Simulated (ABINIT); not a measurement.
# Cl (Cmce): a self-consistent loop beyond G0W0, cycle by cycle, part 3 of 3

Aim: iterate the self-energy on Cl (Cmce) and follow the gap from cycle to cycle.

ABINIT 10.8.3; PBE and many-body steps on it, plane waves. Known limits of the many-body steps: not at the basis limit; coarse k mesh.

So far. Step 11 (QSGW, cycle 3): Against the cycle before, the gap moves by +0.150 eV.

### 13. Screening, 4×4×2 mesh, 101 bands, screening to 108.8 eV

This step: RPA screening on PBE from quasiparticle energies and orbitals, plane waves, norm-conserving pseudopotentials.

run.abi reads:

```
acell 3*1.0 Angstrom
rprim 
  3.145000000000 -2.250000000000 0.000000000000
  3.145000000000 2.250000000000 0.000000000000
  0.000000000000 0.000000000000 8.210000000000
ntypat 1
znucl 17
natom 4
typat 1 1 1 1
xred 
  0.870000000000 0.130000000000 0.100000000000
  0.630000000000 0.370000000000 0.600000000000
  0.130000000000 0.870000000000 0.900000000000
  0.370000000000 0.630000000000 0.400000000000
pp_dirpath "pseudos"
pseudos "Cl.upf"
ecut 25
ngkpt 4 4 2
nshiftk 1
shiftk 0 0 0
kptopt 1
chksymbreak 0
istwfk *1
occopt 1
irdwfk 1
optdriver 3
nband 101
ecuteps 4
inclvkb 2
awtr 1
symchi 1
irdqps 1
gwcalctyp 28
nqptdm 13
qptdm 
  0.2500000000 0.0000000000 0.0000000000
  0.5000000000 0.0000000000 0.0000000000
  0.2500000000 0.2500000000 0.0000000000
  0.5000000000 0.2500000000 0.0000000000
  -0.2500000000 0.2500000000 0.0000000000
  0.5000000000 0.5000000000 0.0000000000
  0.0000000000 0.0000000000 0.5000000000
  0.2500000000 0.0000000000 0.5000000000
  0.5000000000 0.0000000000 0.5000000000
  0.2500000000 0.2500000000 0.5000000000
  0.5000000000 0.2500000000 0.5000000000
  -0.2500000000 0.2500000000 0.5000000000
  0.5000000000 0.5000000000 0.5000000000
indata_prefix "in"
outdata_prefix "out"
tmpdata_prefix "tmp"
```

mrgscr.stdin reads:

```
2
merged
q0_SCR
out_SCR
1
```

Command:

```console
$ OMP_NUM_THREADS=1 mpirun -n 4 abinit run.abi > log; mrgscr < mrgscr.stdin
```

Numbers of over 12 decimals in the logs are rounded to 6 here.

The program printed:

```text
.Version 10.8.3 of ABINIT. v10.8.2 released Aug 2026.

 Symmetries : space group Cm c a (# 64); Bravais oC (1-face-center ortho.)
[... echo of the input left out ...]
== DATASET  1 ==================================================================
-   mpi_nproc: 4, omp_nthreads: 1 (-1 if OMP is not activated)

--- !DatasetInfo
iteration_state: {dtset: 1, }
dimensions: {natom: 4, nkpt: 14, mband: 101, nsppol: 1, nspinor: 1, nspden: 1, mpw: 4726, }
cutoff_energies: {ecut:  25.0, pawecutdg:  -1.0, }
[...]
q-point number  1        q = ( 0.250000, 0.000000, 0.000000) [r.l.u.]
--------------------------------------------------------------------------------
[... chi0 elements left out ...]
  Average fulfillment of the sum rule on Im[epsilon] for q-point    2 :     83.51  [%]

--------------------------------------------------------------------------------
  q-point number  2        q = ( 0.500000, 0.000000, 0.000000) [r.l.u.]
--------------------------------------------------------------------------------
[... chi0 elements left out ...]
  Average fulfillment of the sum rule on Im[epsilon] for q-point    3 :     75.98  [%]

 [... 11 further q-points ...]
```

Run time: 3.2 min. Hardware: 4 MPI ranks of AMD EPYC 7571, shared host; peak memory 1.3 GiB; 13 min of CPU time.

Numbers from this step:

| Item | Value |
| --- | --- |
| plasma frequency | 18.23 eV |
| plane waves in the screening matrix | 299 |

This screening reads the quasiparticle levels of the cycle before.

### 14. QSGW, cycle 4

This step: QSGW on PBE, plane waves, norm-conserving pseudopotentials.

run.abi, as its differences from that of step 13:

```diff
@@ -25,12 +25,10 @@
 irdwfk 1
-optdriver 3
+optdriver 4
 nband 101
-ecuteps 4
-inclvkb 2
-awtr 1
-symchi 1
-irdqps 1
 gwcalctyp 28
-nqptdm 13
-qptdm 
+ecutsigx 25
+symsigma 0
+nkptgw 14
+kptgw 
+  0.0000000000 0.0000000000 0.0000000000
   0.2500000000 0.0000000000 0.0000000000
@@ -48,2 +46,22 @@
   0.5000000000 0.5000000000 0.5000000000
+bdgw 
+  5 20
+  5 20
+  5 20
+  5 20
+  5 20
+  5 20
+  5 20
+  5 20
+  5 20
+  5 20
+  5 20
+  5 20
+  5 20
+  5 20
+ecuteps 4
+irdscr 1
+ppmodel 1
+irdqps 1
+rhoqpmix 0.3
 indata_prefix "in"
```

Command:

```console
$ OMP_NUM_THREADS=1 mpirun -n 4 abinit run.abi > log
```

The program printed:

```text
.Version 10.8.3 of ABINIT. v10.8.2 released Aug 2026.

 Symmetries : space group Cm c a (# 64); Bravais oC (1-face-center ortho.)
[... echo of the input left out ...]
== DATASET  1 ==================================================================
-   mpi_nproc: 4, omp_nthreads: 1 (-1 if OMP is not activated)

--- !DatasetInfo
iteration_state: {dtset: 1, }
dimensions: {natom: 4, nkpt: 14, mband: 101, nsppol: 1, nspinor: 1, nspden: 1, mpw: 4726, }
cutoff_energies: {ecut:  25.0, pawecutdg:  -1.0, }
[...]
.  kptgw no:  3; Maximum DeltaE = (  -0.013  -0.000) for band index:  6
[...]
.  kptgw no: 13; Maximum DeltaE = (  -0.012  -0.000) for band index:  6
.  kptgw no: 14; Maximum DeltaE = (   0.012  -0.000) for band index:  4

== END DATASET(S) ==============================================================
================================================================================

 -outvars: echo values of variables after computation  --------
           etotal      0.0000000000E+00
            nband         101
             nkpt          14
          spgroup          64
 [... the other variables as echoed above ...]

 Calculation completed.
```

Wall time 16 min (4 MPI ranks); peak memory 2.3 GiB.

Numbers from this step:

```yaml
quasiparticle_gap_on_the_mesh: 7.166 eV
gap_of_the_density_functional_on_the_mesh: 2.469 eV
k_of_the_valence_top: 0.5, 0, 0.5
k_of_the_conduction_bottom: 0.25, 0, 0
least_direct_quasiparticle_gap_on_the_computed_points: 7.317 eV
```

Against the cycle before, the gap moves by +0.021 eV.

### 15. Screening, 4×4×2 mesh, 101 bands, screening to 108.8 eV

This step: RPA screening on PBE, plane waves, norm-conserving pseudopotentials.

run.abi reads:

```
acell 3*1.0 Angstrom
rprim 
  3.145000000000 -2.250000000000 0.000000000000
  3.145000000000 2.250000000000 0.000000000000
  0.000000000000 0.000000000000 8.210000000000
ntypat 1
znucl 17
natom 4
typat 1 1 1 1
xred 
  0.870000000000 0.130000000000 0.100000000000
  0.630000000000 0.370000000000 0.600000000000
  0.130000000000 0.870000000000 0.900000000000
  0.370000000000 0.630000000000 0.400000000000
pp_dirpath "pseudos"
pseudos "Cl.upf"
ecut 25
ngkpt 4 4 2
nshiftk 1
shiftk 0 0 0
kptopt 1
chksymbreak 0
istwfk *1
occopt 1
irdwfk 1
optdriver 3
nband 101
ecuteps 4
inclvkb 2
awtr 1
symchi 1
gwcalctyp 28
mbpt_sciss 4.810 eV
nqptdm 1
qptdm 
  0 0 0
indata_prefix "in"
outdata_prefix "out"
tmpdata_prefix "tmp"
```

The program printed:

```text
.Version 10.8.3 of ABINIT. v10.8.2 released Aug 2026.

 Symmetries : space group Cm c a (# 64); Bravais oC (1-face-center ortho.)
[... echo of the input left out ...]
== DATASET  1 ==================================================================
-   mpi_nproc: 4, omp_nthreads: 1 (-1 if OMP is not activated)

--- !DatasetInfo
iteration_state: {dtset: 1, }
dimensions: {natom: 4, nkpt: 14, mband: 101, nsppol: 1, nspinor: 1, nspden: 1, mpw: 4726, }
cutoff_energies: {ecut:  25.0, pawecutdg:  -1.0, }
[...]
[... chi0 elements left out ...]
 For q-point:  0.000010 0.000020 0.000030
  dielectric constant =   2.1365
  dielectric constant without local fields =   2.4949

  Average fulfillment of the sum rule on Im[epsilon] for q-point    1 :     85.38  [%]
[... wings left out ...]
== END DATASET(S) ==============================================================
================================================================================

 -outvars: echo values of variables after computation  --------
           etotal      0.0000000000E+00
            nband         101
             nkpt          14
          spgroup          64
 [... the other variables as echoed above ...]

 Calculation completed.
```

Wall time 45 s (4 MPI ranks); peak memory 1.4 GiB.

This step gave:

```yaml
eps_infinity_with_local_fields_on_this_mesh_along_the_program_s_q_direction: 2.136
the_same_without_local_fields: 2.495
plasma_frequency: 18.23 eV
plane_waves_in_the_screening_matrix: 299
```

This screening uses the functional's bands under a rigid shift, the mean opening of the cycle before.

### 16. Screening, 4×4×2 mesh, 101 bands, screening to 108.8 eV

This step: RPA screening on PBE from quasiparticle energies and orbitals, plane waves, norm-conserving pseudopotentials.

run.abi, as its differences from that of step 15:

```diff
@@ -31,7 +31,19 @@
 symchi 1
+irdqps 1
 gwcalctyp 28
-mbpt_sciss 4.810 eV
-nqptdm 1
+nqptdm 13
 qptdm 
-  0 0 0
+  0.2500000000 0.0000000000 0.0000000000
+  0.5000000000 0.0000000000 0.0000000000
+  0.2500000000 0.2500000000 0.0000000000
+  0.5000000000 0.2500000000 0.0000000000
+  -0.2500000000 0.2500000000 0.0000000000
+  0.5000000000 0.5000000000 0.0000000000
+  0.0000000000 0.0000000000 0.5000000000
+  0.2500000000 0.0000000000 0.5000000000
+  0.5000000000 0.0000000000 0.5000000000
+  0.2500000000 0.2500000000 0.5000000000
+  0.5000000000 0.2500000000 0.5000000000
+  -0.2500000000 0.2500000000 0.5000000000
+  0.5000000000 0.5000000000 0.5000000000
 indata_prefix "in"
```

mrgscr.stdin is that of step 13.

Command:

```console
$ OMP_NUM_THREADS=1 mpirun -n 4 abinit run.abi > log; mrgscr < mrgscr.stdin
```

The program printed:

```text
.Version 10.8.3 of ABINIT. v10.8.2 released Aug 2026.

 Symmetries : space group Cm c a (# 64); Bravais oC (1-face-center ortho.)
[... echo of the input left out ...]
== DATASET  1 ==================================================================
-   mpi_nproc: 4, omp_nthreads: 1 (-1 if OMP is not activated)

--- !DatasetInfo
iteration_state: {dtset: 1, }
dimensions: {natom: 4, nkpt: 14, mband: 101, nsppol: 1, nspinor: 1, nspden: 1, mpw: 4726, }
cutoff_energies: {ecut:  25.0, pawecutdg:  -1.0, }
[...]
q-point number  1        q = ( 0.250000, 0.000000, 0.000000) [r.l.u.]
--------------------------------------------------------------------------------
[... chi0 elements left out ...]
  Average fulfillment of the sum rule on Im[epsilon] for q-point    2 :     83.57  [%]

--------------------------------------------------------------------------------
  q-point number  2        q = ( 0.500000, 0.000000, 0.000000) [r.l.u.]
--------------------------------------------------------------------------------
[... chi0 elements left out ...]
  Average fulfillment of the sum rule on Im[epsilon] for q-point    3 :     76.02  [%]

 [... 11 further q-points ...]
```

The job ended after 4.8 min (4 MPI ranks; peak memory 1.3 GiB).

This step gave:

| Property | Result |
| --- | --- |
| plasma frequency | 18.23 eV |
| plane waves in the screening matrix | 299 |

This screening reads the quasiparticle levels of the cycle before.

### 17. QSGW, cycle 5

This step: QSGW on PBE, plane waves, norm-conserving pseudopotentials.

run.abi, as its differences from that of step 16:

```diff
@@ -25,12 +25,10 @@
 irdwfk 1
-optdriver 3
+optdriver 4
 nband 101
-ecuteps 4
-inclvkb 2
-awtr 1
-symchi 1
-irdqps 1
 gwcalctyp 28
-nqptdm 13
-qptdm 
+ecutsigx 25
+symsigma 0
+nkptgw 14
+kptgw 
+  0.0000000000 0.0000000000 0.0000000000
   0.2500000000 0.0000000000 0.0000000000
@@ -48,2 +46,22 @@
   0.5000000000 0.5000000000 0.5000000000
+bdgw 
+  5 20
+  5 20
+  5 20
+  5 20
+  5 20
+  5 20
+  5 20
+  5 20
+  5 20
+  5 20
+  5 20
+  5 20
+  5 20
+  5 20
+ecuteps 4
+irdscr 1
+ppmodel 1
+irdqps 1
+rhoqpmix 0.3
 indata_prefix "in"
```

Command:

```console
$ OMP_NUM_THREADS=1 mpirun -n 4 abinit run.abi > log
```

The program printed:

```text
.Version 10.8.3 of ABINIT. v10.8.2 released Aug 2026.

 Symmetries : space group Cm c a (# 64); Bravais oC (1-face-center ortho.)
[... echo of the input left out ...]
== DATASET  1 ==================================================================
-   mpi_nproc: 4, omp_nthreads: 1 (-1 if OMP is not activated)

--- !DatasetInfo
iteration_state: {dtset: 1, }
dimensions: {natom: 4, nkpt: 14, mband: 101, nsppol: 1, nspinor: 1, nspden: 1, mpw: 4726, }
cutoff_energies: {ecut:  25.0, pawecutdg:  -1.0, }
[...]
.  kptgw no:  3; Maximum DeltaE = (   0.001   0.000) for band index: 10
[...]
.  kptgw no: 13; Maximum DeltaE = (   0.000   0.000) for band index: 10
.  kptgw no: 14; Maximum DeltaE = (  -0.001  -0.001) for band index:  8

== END DATASET(S) ==============================================================
================================================================================

 -outvars: echo values of variables after computation  --------
           etotal      0.0000000000E+00
            nband         101
             nkpt          14
          spgroup          64
 [... the other variables as echoed above ...]

 Calculation completed.
```

It took 17 min on 4 MPI ranks; peak memory 2.3 GiB; 69 min of CPU time.

Numbers from this step:

```yaml
quasiparticle_gap_on_the_mesh: 7.165 eV
gap_of_the_density_functional_on_the_mesh: 2.469 eV
k_of_the_valence_top: 0.5, 0, 0.5
k_of_the_conduction_bottom: 0.25, 0, 0
least_direct_quasiparticle_gap_on_the_computed_points: 7.318 eV
```

Against the cycle before, the gap moves by −0.001 eV.

### 18. Side by side

Times are wall times on 4 MPI ranks of AMD EPYC 7571, shared host, good to a factor of about two. A run's time includes the screening step that it read.

| run | mesh | bands | screening cutoff (eV) | DFT gap (eV) | gap on the mesh (eV) | direct (eV) | ε∞ used | time |
| --- | --- | --- | --- | --- | --- | --- | --- | --- |
| G0W0 | 4×4×2 | 101 | 108.8 | 2.469 | 5.637 | 5.688 | 2.82 | 6.2 min |
| QSGW, cycle 1 | 4×4×2 | 101 | 108.8 | 2.469 | 6.317 | 6.508 | 2.82 | 21 min |
| QSGW, cycle 2 | 4×4×2 | 101 | 108.8 | 2.469 | 6.995 | 7.150 | 2.20 | 19 min |
| QSGW, cycle 3 | 4×4×2 | 101 | 108.8 | 2.469 | 7.145 | 7.293 | 2.15 | 16 min |
| QSGW, cycle 4 | 4×4×2 | 101 | 108.8 | 2.469 | 7.166 | 7.317 | 2.14 | 20 min |
| QSGW, cycle 5 | 4×4×2 | 101 | 108.8 | 2.469 | 7.165 | 7.318 | 2.14 | 23 min |

### 19. Outcome

| Property | Result |
| --- | --- |
| G0W0 | 5.637 eV |
| QSGW, cycle 1 | 6.317 eV |
| QSGW, cycle 2 | 6.995 eV |
| QSGW, cycle 3 | 7.145 eV |
| QSGW, cycle 4 | 7.166 eV |
| QSGW, cycle 5 | 7.165 eV |
| known limits | not at the basis limit; coarse k mesh |

**Reading.** Only the bands that the input lists are updated; the others, empty or deep, keep the functional's energies or take a rigid shift. QSGW ends at 7.17 eV, +1.53 eV from G0W0, after 5 cycles that took 1.6 h beside the first screening; the last moved the gap by 0.001 eV. Bands and cutoff are finite, so the gap is not at the basis limit. The miss can reach some tenths of an eV and take either sign; the mesh is an error of its own. The 4×4×2 mesh is coarse for this cell, which bears on the long-range parts of exchange and screening. In the updated screening the q = 0 part is built from Kohn-Sham bands under a rigid shift, the other q from the quasiparticle levels.

[Paths, hosts, dates, memory and timing lines, banners, echoed tables and standing remarks are left out of the program output.]

[Logs are printed without paths, hosts, clocks, repeated set-up lines and the standing remarks that a program may print on its own settings, such as how far it seeks lower states.]

[Runs of the session that timed out or met a known fault of the program may be left out.]

[Hosts, paths, dates, database ids (printed as entryN), source tags and the programs' standing remarks are cut or masked in the printed files.]

[G0W0 gaps are taken among the corrected bands and points alone; a level outside them can change the order at an edge.]

[Where the unnamed code stands beside ABINIT at settings called matched, ABINIT's density can come from a denser mesh and the files from another edition; pairs whose starting gaps differed by over 0.03 eV were left out, so agreement reads better than it is.]
